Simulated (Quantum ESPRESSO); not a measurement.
# ZrO2 (Cubic zirconia): electronic free energy of the static lattice less the lowest against volume, fitted and tested on a withheld row

The database entry behind the starting cell differs from later determinations by our own check (about 0.5 % short), so it need not match the best structure at ambient conditions.

System: ZrO2 (Cubic zirconia), 1 Zr and 2 O in the cell, space group Fm-3m. From the study “ZrO2 (Cubic zirconia): how pressure shifts the optical phonon”.

Method: DFT LDA, scalar-relativistic, plane waves, PseudoDojo norm-conserving pseudopotentials (Quantum ESPRESSO 7.5). Settings shared by all rows: cutoff 92 Ry, 8×8×8 k-mesh, fixed occupations, SCF threshold 1.00e-12 Ry.

Each row is one run; the cell is scaled evenly and the fractional positions agree within 0.0002.

Computed values, one withheld (times on 4 MPI ranks of Intel Xeon at 2.60GHz (Ice Lake), shared host):

| volume (Å³/atom) | electronic free energy of the static lattice less the lowest (meV/atom) | time |
| --- | --- | --- |
| 9.9352 | 35.86 | 11 s |
| 10.252 | ? | 11 s |
| 10.569 | 0.00 | 10 s |
| 10.886 | 7.63 | 10 s |
| 11.204 | 29.08 | 13 s |

Q: Choose a law, fit it, and give the withheld electronic free energy of the static lattice less the lowest (volume = 10.252 Å³/atom).

**Law.** Energy against volume follows the Birch–Murnaghan form, which is a polynomial in the Eulerian strain: second order (which fixes B′ at 4), a parabola in t = (V/10.569)^(−2/3) − 1. In symbols, E = c0 + c1 t + c2 t², with electronic free energy of the static lattice less the lowest in meV/atom.

**Fit.** Least squares on 4 rows gives c0 = 0.03234, c1 = 5.0375 and c2 = 20102.1.

| volume (Å³/atom) | t | computed | fit | computed − fit |
| --- | --- | --- | --- | --- |
| 9.9352 | 0.042089 | 35.86 | 35.855 | 0.005 |
| 10.569 | 0 | 0.00 | 0.032 | -0.032 |
| 10.886 | -0.019509 | 7.63 | 7.585 | 0.045 |
| 11.204 | -0.03815 | 29.08 | 29.098 | -0.018 |

The slope vanishes at t = -1.25e-4, so the minimum lies at V = 10.569 × (1 + t)^(−3/2) = 10.57 Å³/atom. There B = V d²E/dV² = (4/9)(1 + t)² (d²E/dt²) / V = 271 GPa.

**Prediction.** At volume = 10.252 Å³/atom, t = 0.020509, so the law predicts 8.591 meV/atom. The computed value is 8.50 meV/atom, 0.091 below the prediction. The row lies between fitted rows, so this is an interpolation.

[Hosts, paths, dates, database ids (printed as entryN), source tags and the programs' standing remarks are cut or masked in the printed files.]
